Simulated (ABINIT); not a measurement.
**BaSnF6 (R-3): making up for missing bands**

Wanted: gap and time of BaSnF6 (R-3) with truncated and completed band sums.

Calculated with ABINIT 10.8.3; PBEsol and many-body steps on it, plane waves.

### 1. Set-up

Symmetry: R-3, No. 148, trigonal system. The conventional cell has a = 7.403 Å, b = 7.403 Å, c = 7.406 Å, α = 90.00°, β = 90.00°, γ = 120.00°. Nearest to Ba lie 12 F at 2.80 to 2.93 Å. Nearest to Sn lie 6 F at 1.98 Å. F has 1 Sn at 1.98 Å and 2 Ba at 2.80 to 2.93 Å nearest. Farther neighbours and most contacts between anions are not listed.

The cell and positions are those that the Materials Project relaxed with its own functionals (PBE, PBE+U or r2SCAN), kept fixed. Spin-orbit coupling is left out unless a step names it.

### 2. Empty states on the mesh, 2×2×2 mesh, 133 bands

This step: ABINIT 10.8.3; DFT, PBEsol, plane waves, norm-conserving pseudopotentials.

The sums over transitions need many empty states on a uniform mesh; this step solves for them.

run.abi reads:

```
acell 3*1.0 Angstrom
rprim 
  3.701286472037 2.136938740979 2.468737320700
  -3.701286472037 2.136938740979 2.468737320700
  0.000000000000 -4.273877481957 2.468737320700
ntypat 3
znucl 56 50 9
natom 8
typat 1 2 3 3 3 3 3 3
xred 
  0.000000000000 0.000000000000 0.000000000000
  0.500000000000 0.500000000000 0.500000000000
  0.270237980000 0.163880790000 0.569378450000
  0.569378450000 0.270237980000 0.163880790000
  0.836119210000 0.430621550000 0.729762020000
  0.430621550000 0.729762020000 0.836119210000
  0.729762020000 0.836119210000 0.430621550000
  0.163880790000 0.569378450000 0.270237980000
pp_dirpath "pseudos"
pseudos "Ba.upf, Sn.upf, F.upf"
ecut 36
ngkpt 2 2 2
nshiftk 1
shiftk 0 0 0
kptopt 1
chksymbreak 0
iscf -2
irdden 1
istwfk *1
nband 133
nbdbuf 12
tolwfr 1e-09
nstep 60
prtvol 0
indata_prefix "in"
outdata_prefix "out"
tmpdata_prefix "tmp"
```

Launch:

```
> OMP_NUM_THREADS=1 mpirun -n 4 abinit run.abi > log
```

Numbers of over 12 decimals in the logs are rounded to 6 here.

Log:

```text
.Version 10.8.3 of ABINIT. v10.8.2 released Aug 2026.

 Symmetries : space group R-3 (#148); Bravais hR (rhombohedral)
[... echo of the input left out ...]
== DATASET  1 ==================================================================
-   mpi_nproc: 4, omp_nthreads: 1 (-1 if OMP is not activated)

--- !DatasetInfo
iteration_state: {dtset: 1, }
dimensions: {natom: 8, nkpt: 4, mband: 133, nsppol: 1, nspinor: 1, nspden: 1, mpw: 8173, }
cutoff_energies: {ecut:  36.0, pawecutdg:  -1.0, }
[...]
1.64741    1.64741    1.67277    1.67327    1.67327    1.72234    1.72234    1.76097
   1.76841    1.76841    1.79895    1.79895    1.82032    1.82032    1.83245    1.84207
   1.84207    1.86567    1.90520    1.91604    1.91640
 prteigrs : prtvol=0 or 1, do not print more k-points.

== END DATASET(S) ==============================================================
================================================================================

 -outvars: echo values of variables after computation  --------
            nband         133
             nkpt           4
          spgroup         148
 [... the other variables as echoed above ...]

 Calculation completed.
```

Elapsed: 41 s, on 4 MPI ranks of Arm Neoverse V1, shared host; peak memory 0.41 GiB.

This step gave:

* gap: 5.296 eV
* k of the valence top: 0.5, 0, 0
* k of the conduction bottom: 0, 0, 0
* least direct gap: 5.308 eV
* k points computed: 4
* lowest point of the top converged band, above the valence top: 45.30 eV

On this mesh the gap is 5.296 eV.

The density comes from a self-consistent run that is not shown.

### 3. Screening, 2×2×2 mesh, 121 bands, screening to 122.5 eV

The RPA dielectric matrix is built and inverted for each q.

This step: RPA screening on PBEsol, plane waves, norm-conserving pseudopotentials.

Edit run.abi of step 2 so:

```diff
@@ -26,10 +26,11 @@
 chksymbreak 0
-iscf -2
-irdden 1
 istwfk *1
-nband 133
-nbdbuf 12
-tolwfr 1e-09
-nstep 60
-prtvol 0
+occopt 1
+irdwfk 1
+optdriver 3
+nband 121
+ecuteps 4.5
+inclvkb 2
+awtr 1
+symchi 1
 indata_prefix "in"
```

Log:

```text
.Version 10.8.3 of ABINIT. v10.8.2 released Aug 2026.

 Symmetries : space group R-3 (#148); Bravais hR (rhombohedral)
[... echo of the input left out ...]
== DATASET  1 ==================================================================
-   mpi_nproc: 4, omp_nthreads: 1 (-1 if OMP is not activated)

--- !DatasetInfo
iteration_state: {dtset: 1, }
dimensions: {natom: 8, nkpt: 4, mband: 121, nsppol: 1, nspinor: 1, nspden: 1, mpw: 8173, }
cutoff_energies: {ecut:  36.0, pawecutdg:  -1.0, }
electrons: {nelect:   6.60000000E+01, charge:   0.00000000E+00, occopt:   1.00000000E+00, tsmear:   1.00000000E-02, }

 SCREENING: Calculation of the susceptibility and dielectric matrices

 Based on a program developped by R.W. Godby, V. Olevano, G. Onida, and L. Reining.
 Incorporated in ABINIT by V. Olevano, G.-M. Rignanese, and M. Torrent.
.Using double precision arithmetic ; gwpc =  8

[... cell and pseudopotentials left out ...]
--------------------------------------------------------------------------------

 ==== K-mesh for the wavefunctions ====
 Number of points in the irreducible wedge :     4
[... list of points left out ...]
 Together with  6 symmetry operations and time-reversal symmetry
 yields     8 points in the full Brillouin Zone.

 ==== Q-mesh for the screening function ====
 Number of points in the irreducible wedge :     4
[... list of points left out ...]
 Together with  6 symmetry operations and time-reversal symmetry
 yields     8 points in the full Brillouin Zone.

 setmesh: FFT mesh size selected  =    36x   36x   36
          total number of points  =        46656

 vcoul_init : cutoff-mode = AUXILIARY_FUNCTION
 q-points for optical limit:   1
     1)      0.000010    0.000020    0.000030

- screening: taking advantage of time-reversal symmetry
- Maximum band index for partially occupied states nbvw = 33
- Remaining bands to be divided among processors   nbcw = 88
- Number of bands treated by each node ~22

 Number of electrons calculated from density =   66.0000; Expected =   66.0000
 average of density, n =  0.083479
 r_s =    1.4194
 omega_plasma =   27.8704 [eV]

 calculating chi0 at frequencies [eV] :
  1    0.000000E+00    0.000000E+00
  2    0.000000E+00    2.787044E+01

--------------------------------------------------------------------------------
  q-point number  1        q = ( 0.000000, 0.000000, 0.000000) [r.l.u.]
--------------------------------------------------------------------------------
[... chi0 elements left out ...]
 For q-point:  0.000010 0.000020 0.000030
  dielectric constant =   2.4288
  dielectric constant without local fields =   2.6511

  Average fulfillment of the sum rule on Im[epsilon] for q-point    1 :     43.85  [%]
[... wings left out ...]
  q-point number  2        q = ( 0.500000, 0.000000, 0.000000) [r.l.u.]
--------------------------------------------------------------------------------
[... chi0 elements left out ...]
  Average fulfillment of the sum rule on Im[epsilon] for q-point    2 :     51.05  [%]

 [... 2 further q-points ...]
```

It took 42 s on 4 MPI ranks; peak memory 1.3 GiB; 2.8 min of CPU time.

Numbers from this step:

```yaml
eps_infinity_with_local_fields_on_this_mesh_along_the_program_s_q_direction: 2.429
the_same_without_local_fields: 2.651
plasma_frequency: 27.87 eV
plane_waves_in_the_screening_matrix: 359
```

Local fields lower ε∞ by 8 %. On a Γ-centred mesh this coarse the value itself is usually too large, while a short band sum pulls it down.

### 4. 121 bands

The self-energy is evaluated for the states that the input lists, and the levels follow from it, in one-shot runs by the linearised quasiparticle equation.

This step: G0W0 on PBEsol, plane waves, norm-conserving pseudopotentials.

Edit run.abi of step 3 so:

```diff
@@ -29,8 +29,17 @@
 irdwfk 1
-optdriver 3
+optdriver 4
 nband 121
+gwcalctyp 0
+ecutsigx 36
+symsigma 1
+nkptgw 2
+kptgw 
+  0.5000000000 0.0000000000 0.0000000000
+  0.0000000000 0.0000000000 0.0000000000
+bdgw 
+  32 35
+  31 36
 ecuteps 4.5
-inclvkb 2
-awtr 1
-symchi 1
+irdscr 1
+ppmodel 1
 indata_prefix "in"
```

Log:

```text
.Version 10.8.3 of ABINIT. v10.8.2 released Aug 2026.

 Symmetries : space group R-3 (#148); Bravais hR (rhombohedral)
[... echo of the input left out ...]
== DATASET  1 ==================================================================
-   mpi_nproc: 4, omp_nthreads: 1 (-1 if OMP is not activated)

--- !DatasetInfo
iteration_state: {dtset: 1, }
dimensions: {natom: 8, nkpt: 4, mband: 121, nsppol: 1, nspinor: 1, nspden: 1, mpw: 8173, }
cutoff_energies: {ecut:  36.0, pawecutdg:  -1.0, }
electrons: {nelect:   6.60000000E+01, charge:   0.00000000E+00, occopt:   1.00000000E+00, tsmear:   1.00000000E-02, }

 SIGMA: Calculation of the GW corrections

 Based on a program developped by R.W. Godby, V. Olevano, G. Onida, and L. Reining.
 Incorporated in ABINIT by V. Olevano, G.-M. Rignanese, and M. Torrent.
.Using double precision arithmetic ; gwpc =  8

[... cell and pseudopotentials left out ...]
--------------------------------------------------------------------------------

 ==== K-mesh for the wavefunctions ====
 Number of points in the irreducible wedge :     4
[... list of points left out ...]
 Together with  6 symmetry operations and time-reversal symmetry
 yields     8 points in the full Brillouin Zone.

 ==== Q-mesh for screening function ====
 Number of points in the irreducible wedge :     4
[... list of points left out ...]
 Together with  6 symmetry operations and time-reversal symmetry
 yields     8 points in the full Brillouin Zone.

 vcoul_init : cutoff-mode = AUXILIARY_FUNCTION
 q-points for optical limit:   1
     1)      0.000010    0.000020    0.000030
 setmesh: FFT mesh size selected  =    50x   50x   50
          total number of points  =       125000

 Number of electrons calculated from density =   66.0000; Expected =   66.0000
 average of density, n =  0.083479
 r_s =    1.4194
 omega_plasma =   27.8704 [eV]

 === KS Band Gaps ===
  >>>> For spin  1
   Minimum direct gap =   5.3077 [eV], located at k-point      :   0.0000  0.0000  0.0000
   Fundamental gap    =   5.2959 [eV], Top of valence bands at :   0.5000  0.0000  0.0000
                                       Bottom of conduction at :   0.0000  0.0000  0.0000
 SIGMA fundamental parameters:
 PLASMON POLE MODEL  1
 number of plane-waves for SigmaX                 8173
 number of plane-waves for SigmaC and W            359
 number of plane-waves for wavefunctions          8173
 number of bands                                   121
 number of independent spin polarizations            1
 number of spinorial components                      1
 number of k-points in IBZ                           4
 number of q-points in IBZ                           4
 number of symmetry operations                       6
 number of k-points in BZ                            8
 number of q-points in BZ                            8
 number of frequencies for dSigma/dE                 9
 frequency step for dSigma/dE [eV]                0.25
 number of omega for Sigma on real axis              0
 max omega for Sigma on real axis  [eV]           0.00
 zcut for avoiding poles [eV]                     0.10

 EPSILON^-1 parameters (SCR file):
 dimension of the eps^-1 matrix on file            359
 dimension of the eps^-1 matrix used               359
 number of plane-waves for wavefunctions          8173
 number of bands                                   121
 number of q-points in IBZ                           4
 number of frequencies                               2
 number of real frequencies                          1
 number of imag frequencies                          1

 matrix elements of self-energy operator (all in [eV])

 Perturbative Calculation

--- !SelfEnergy_ee
iteration_state: {dtset: 1, }
kpoint     : [   0.500,    0.000,    0.000, ]
spin       : 1
KS_gap     :    6.419
QP_gap     :   10.379
Delta_QP_KS:    3.960
data: !SigmaeeData |
     Band     E0 <VxcDFT>   SigX SigC(E0)      Z dSigC/dE  Sig(E)    E-E0       E
       32   0.187 -22.587 -30.231   5.630   0.802  -0.247 -24.202  -1.616  -1.429
       33   0.323 -22.681 -30.379   5.670   0.803  -0.246 -24.308  -1.627  -1.304
       34   6.742 -18.621 -13.830  -2.049   0.851  -0.175 -16.288   2.333   9.075
       35   9.169 -11.620  -6.766  -2.802   0.878  -0.139  -9.818   1.802  10.970

--- !SelfEnergy_ee
iteration_state: {dtset: 1, }
kpoint     : [   0.000,    0.000,    0.000, ]
spin       : 1
KS_gap     :    5.308
QP_gap     :    8.912
Delta_QP_KS:    3.604
data: !SigmaeeData |
     Band     E0 <VxcDFT>   SigX SigC(E0)      Z dSigC/dE  Sig(E)    E-E0       E
       31   0.242 -22.696 -30.261   5.589   0.803  -0.246 -24.282  -1.587  -1.345
       32   0.242 -22.696 -30.261   5.589   0.803  -0.246 -24.282  -1.587  -1.345
       33   0.312 -22.543 -30.322   5.702   0.802  -0.247 -24.209  -1.666  -1.354
       34   5.619 -15.649 -11.132  -2.273   0.864  -0.157 -13.711   1.939   7.558
       35  10.112 -12.037  -6.792  -2.870   0.875  -0.143  -9.960   2.077  12.189
       36  10.112 -12.037  -6.792  -2.870   0.875  -0.143  -9.960   2.077  12.189

== END DATASET(S) ==============================================================
================================================================================

 -outvars: echo values of variables after computation  --------
           etotal      0.0000000000E+00
            nband         121
             nkpt           4
          spgroup         148
 [... the other variables as echoed above ...]

 Calculation completed.
```

The job ended after 16 s (4 MPI ranks; peak memory 0.91 GiB; 63 s of CPU time).

Numbers from this step:

```yaml
g0w0_gap_on_the_points_computed: 8.862 eV
starting_gap_on_the_mesh: 5.296 eV
k_of_the_valence_top: 0.5, 0, 0
k_of_the_conduction_bottom: 0, 0, 0
z_at_the_valence_top: 0.803
z_at_the_conduction_bottom: 0.864
least_direct_g0w0_gap_on_the_computed_points: 8.903 eV
```

The gap on the mesh goes from 5.30 eV to 8.86 eV, a correction of +3.57 eV.

### 5. Screening, 2×2×2 mesh, 41 bands, screening to 122.5 eV

This step: RPA screening on PBEsol, plane waves, norm-conserving pseudopotentials.

Edit run.abi of step 4 so:

```diff
@@ -29,17 +29,8 @@
 irdwfk 1
-optdriver 4
-nband 121
-gwcalctyp 0
-ecutsigx 36
-symsigma 1
-nkptgw 2
-kptgw 
-  0.5000000000 0.0000000000 0.0000000000
-  0.0000000000 0.0000000000 0.0000000000
-bdgw 
-  32 35
-  31 36
+optdriver 3
+nband 41
 ecuteps 4.5
-irdscr 1
-ppmodel 1
+inclvkb 2
+awtr 1
+symchi 1
 indata_prefix "in"
```

Log:

```text
.Version 10.8.3 of ABINIT. v10.8.2 released Aug 2026.

 Symmetries : space group R-3 (#148); Bravais hR (rhombohedral)
[... echo of the input left out ...]
== DATASET  1 ==================================================================
-   mpi_nproc: 4, omp_nthreads: 1 (-1 if OMP is not activated)

--- !DatasetInfo
iteration_state: {dtset: 1, }
dimensions: {natom: 8, nkpt: 4, mband: 41, nsppol: 1, nspinor: 1, nspden: 1, mpw: 8173, }
cutoff_energies: {ecut:  36.0, pawecutdg:  -1.0, }
electrons: {nelect:   6.60000000E+01, charge:   0.00000000E+00, occopt:   1.00000000E+00, tsmear:   1.00000000E-02, }

 SCREENING: Calculation of the susceptibility and dielectric matrices

 Based on a program developped by R.W. Godby, V. Olevano, G. Onida, and L. Reining.
 Incorporated in ABINIT by V. Olevano, G.-M. Rignanese, and M. Torrent.
.Using double precision arithmetic ; gwpc =  8

[... cell and pseudopotentials left out ...]
--------------------------------------------------------------------------------

 ==== K-mesh for the wavefunctions ====
 Number of points in the irreducible wedge :     4
[... list of points left out ...]
 Together with  6 symmetry operations and time-reversal symmetry
 yields     8 points in the full Brillouin Zone.

 ==== Q-mesh for the screening function ====
 Number of points in the irreducible wedge :     4
[... list of points left out ...]
 Together with  6 symmetry operations and time-reversal symmetry
 yields     8 points in the full Brillouin Zone.

 setmesh: FFT mesh size selected  =    36x   36x   36
          total number of points  =        46656

 vcoul_init : cutoff-mode = AUXILIARY_FUNCTION
 q-points for optical limit:   1
     1)      0.000010    0.000020    0.000030

- screening: taking advantage of time-reversal symmetry
- Maximum band index for partially occupied states nbvw = 33
- Remaining bands to be divided among processors   nbcw = 8
- Number of bands treated by each node ~2

 Number of electrons calculated from density =   66.0000; Expected =   66.0000
 average of density, n =  0.083479
 r_s =    1.4194
 omega_plasma =   27.8704 [eV]

 calculating chi0 at frequencies [eV] :
  1    0.000000E+00    0.000000E+00
  2    0.000000E+00    2.787044E+01

--------------------------------------------------------------------------------
  q-point number  1        q = ( 0.000000, 0.000000, 0.000000) [r.l.u.]
--------------------------------------------------------------------------------
[... chi0 elements left out ...]
 For q-point:  0.000010 0.000020 0.000030
  dielectric constant =   1.9461
  dielectric constant without local fields =   2.1048

  Average fulfillment of the sum rule on Im[epsilon] for q-point    1 :      7.58  [%]
[... wings left out ...]
  q-point number  2        q = ( 0.500000, 0.000000, 0.000000) [r.l.u.]
--------------------------------------------------------------------------------
[... chi0 elements left out ...]
  Average fulfillment of the sum rule on Im[epsilon] for q-point    2 :     12.01  [%]

 [... 2 further q-points ...]
```

Elapsed: 7.4 s, on 4 MPI ranks; peak memory 1 GiB; 29 s of CPU time.

This step gave:

```
ε∞ with local fields, on this mesh, along the program's q direction : 1.946
the same without local fields                                       : 2.105
plasma frequency                                                    : 27.87 eV
plane waves in the screening matrix                                 : 359
```

(Part 1 of 2 ends here.)

[Paths, hosts, dates, memory and timing lines, banners, echoed tables and standing remarks are left out of the program output.]

[Logs are printed without paths, hosts, clocks, repeated set-up lines and the standing remarks that a program may print on its own settings, such as how far it seeks lower states.]

[Runs of the session that timed out or met a known fault of the program may be left out.]

[Hosts, paths, dates, database ids (printed as entryN), source tags and the programs' standing remarks are cut or masked in the printed files.]

[G0W0 gaps are taken among the corrected bands and points alone; a level outside them can change the order at an edge.]

[Where the unnamed code stands beside ABINIT at settings called matched, ABINIT's density can come from a denser mesh and the files from another edition; pairs whose starting gaps differed by over 0.03 eV were left out, so agreement reads better than it is.]
